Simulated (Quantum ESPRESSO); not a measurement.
**Energy mapping worked by hand: KFeF3**

Can a spin model with one coupling foretell the energy of a further order of KFeF3?

Calculated with Quantum ESPRESSO 7.5; PBEsol; plane waves with GBRV 1.5 PBEsol potentials, no spin-orbit coupling.

## (1) The structure

The structure is cubic, space group Pm-3m (No. 221). The conventional cell has a = 4.120 Å, b = 4.120 Å, c = 4.120 Å, α = 90.00°, β = 90.00°, γ = 90.00°. K has 12 F at 2.91 Å nearest. Nearest to Fe lie 6 F at 2.06 Å. F has 2 Fe at 2.06 Å and 4 K at 2.91 Å nearest. Farther neighbours and most contacts between anions are not listed.

The cell comes from the Crystallography Open Database.

## (2) The parallel order

All energies count from this run.

Contents of pw.in:

```
&CONTROL
  calculation = 'scf'
  prefix = 'pwscf'
  outdir = './tmp'
  pseudo_dir = './pseudo'
  disk_io = 'nowf'
/
&SYSTEM
  ibrav = 0
  celldm(1) = 8
  nat = 5
  ntyp = 3
  ecutwfc = 40
  ecutrho = 280
  nbnd = 34
  occupations = 'smearing'
  smearing = 'fd'
  degauss = 0.00367493
  nspin = 2
  starting_magnetization(1) = 0
  starting_magnetization(2) = 0.25
  starting_magnetization(3) = 0
/
&ELECTRONS
  conv_thr = 1d-08
  electron_maxstep = 150
  mixing_beta = 0.3
/
ATOMIC_SPECIES
K      39.0983 k_pbesol_v1.4.uspp.F.UPF
Fe     55.8450 fe_pbesol_v1.5.uspp.F.UPF
F      18.9984 f_pbesol_v1.4.uspp.F.UPF
CELL_PARAMETERS alat
   0.9731617110292    0.0000000000000    0.0000000000000
   0.0000000000000    0.9731617110292    0.0000000000000
   0.0000000000000    0.0000000000000    0.9731617110292
ATOMIC_POSITIONS crystal
K       0.5000000000    0.5000000000    0.5000000000
Fe      0.0000000000    0.0000000000    0.0000000000
F       0.5000000000    0.0000000000    0.0000000000
F       0.0000000000    0.5000000000    0.0000000000
F       0.0000000000    0.0000000000    0.5000000000
K_POINTS automatic
6 6 6 0 0 0
```

The run is started by

```
$ OMP_NUM_THREADS=1 mpirun -n 4 pw.x -nk 4 -in pw.in > pw.out
```

What it wrote:

```text
Program PWSCF v.7.5 starts
     [... lines left out ...]
     number of atoms/cell      =            5
     [... lines left out ...]
     number of electrons       =        46.00
     number of Kohn-Sham states=           34
     kinetic-energy cutoff     =      40.0000  Ry
     charge density cutoff     =     280.0000  Ry
     scf convergence threshold =      1.0E-08
     [... lines left out ...]
     48 Sym. Ops., with inversion, found
     [... lines left out ...]
     number of k points=    20  Fermi-Dirac smearing, width (Ry)=  0.0037
     [... lines left out ...]
     iteration # 10     ecut=    40.00 Ry     beta= 0.30
     [... lines left out ...]
     Magnetic moment per site  (integrated on atomic sphere of radius R)
     atom   1 (R=0.284)  charge=  7.6775  magn= -0.0018
     atom   2 (R=0.201)  charge= 13.3407  magn=  3.4117
     atom   3 (R=0.201)  charge=  6.6041  magn=  0.0917
     atom   4 (R=0.201)  charge=  6.6041  magn=  0.0917
     atom   5 (R=0.201)  charge=  6.6041  magn=  0.0917
     [... lines left out ...]
     the Fermi energy is     8.0780 ev
!    total energy              =    -453.01779339 Ry
     estimated scf accuracy    <          3.7E-09 Ry
     smearing contrib. (-TS)   =      -0.00247682 Ry
     [... lines left out ...]
     total magnetization       =     4.00 Bohr mag/cell
     absolute magnetization    =     4.02 Bohr mag/cell
     convergence has been achieved in  10 iterations
   JOB DONE.
```

Run time: 9.7 s. Hardware: 4 MPI ranks of AMD EPYC 9R14 (Zen 4), shared host; peak memory 0.47 GiB; 38 s of CPU time.

Spin moment in the atom's sphere by atom:

```
atom  spin moment in the atom's sphere (μB)
  K1                                   0.00
 Fe2                                   3.41
  F3                                   0.09
  F4                                   0.09
  F5                                   0.09
```

Read from the output:

| Item | Value |
| --- | --- |
| smearing term TS | 0.03370 eV |
| magnetization | 4 μB |
| absolute magnetization | 4.023 μB |
| final state | ferromagnetic |

## (3) The orders used for the fit

The other orders were run with the same settings, on meshes that hold the same points. Free energies are divided by the number of Fe atoms; q is in fractions of the reciprocal vectors of the first run's cell.

```
                order  atoms   mesh  free energy (eV)   eV per Fe  largest moment (μB)
                  F +      5  6×6×6        -6163.6211  -6163.6211                 3.41
AF q=(1/2,1/2,1/2) +-     10  3×6×6       -12327.1667  -6163.5834                 3.32
```

## (4) Counting neighbours

With E = −Σ J e_i·e_j over ordered pairs of unit vectors, turning a neighbour from parallel to opposed costs 2J a Fe atom. So an order lies 2 Σ n J over the parallel one, n being the opposed neighbours in each shell.

```
shell  distance (Å)  neighbours  opposed in AF q=(1/2,1/2,1/2) +-  opposed in AF q=(0,1/2,1/2) +-
   J1          4.12           6                                 6                               4
   J2          5.83          12                                 0                               8
```

Only J1 is kept, as an effective coupling that takes up all reversed shells.

## (5) Solving

```
2 × 6 × J1 = +37.7 meV    (AF q=(1/2,1/2,1/2) +-)
J1 = +3.14 meV
```

## (6) The test

The couplings now give the orders that were left out:

```
2 × 4 × (+3.14) = +25.1 meV    (AF q=(0,1/2,1/2) +-)
```

The runs themselves:

```
              order  atoms   mesh  free energy (eV)   eV per Fe  largest moment (μB)  over the parallel order (meV)  foretold (meV)
AF q=(0,1/2,1/2) +-     10  6×3×6       -12327.2394  -6163.6197                 3.35                           +1.4           +25.1
```

## (7) One more shell

One way to take up the miss is the next shell. Both differences then fix both couplings, and no order is left for a test.

```
2 × 6 × J1 = +37.7 meV    (AF q=(1/2,1/2,1/2) +-)
2 × 4 × J1 + 2 × 8 × J2 = +1.4 meV    (AF q=(0,1/2,1/2) +-)
J1 = +3.14 meV
J2 = -1.48 meV
```

## (8) Outcome

| Item | Value |
| --- | --- |
| effective J1 (Fe–Fe at 4.12 Å) | 3.14 meV |
| largest miss on the orders left out | 24 meV |
| J1 with two shells | 3.14 meV |
| J2 with two shells | -1.48 meV |

**Reading.** The model misses the order left out by 24 meV, 63 % of the largest energy difference, so it fails: these couplings alone don't describe the crystal. With the next shell added the couplings are J1 = +3.14 and J2 = -1.48 meV, untested. The largest moment changes by 2.6 % between the orders. Shells that were dropped are folded into the couplings or show in the miss. The smearing terms TS of the orders run from 34 to 94 meV a seeded atom, so the differences would change at a smaller width: an order with a larger TS is lowered more by the smearing. No Hubbard term acts here. In such compounds local and semilocal functionals without one often delocalise the d electrons, and can shrink or lose moments and miss the size, sign and order of the couplings. The smearing term is large for its width, so states at the Fermi level are partly filled: at this level the cell is a metal or has a gap of a few widths at most.

[Logs and program files are shortened in this print: banners, set-up blocks, solver, clock and traceback lines can be left out without a mark of their own.]

[Logs are printed without paths, hosts, clocks, repeated set-up lines and the standing remarks that a program may print on its own settings, such as how far it seeks lower states.]

[Hosts, paths, dates, database ids (printed as entryN), source tags and the programs' standing remarks are cut or masked in the printed files.]

[Where a cell is said to come from a database of computed structures, the database is the Materials Project.]
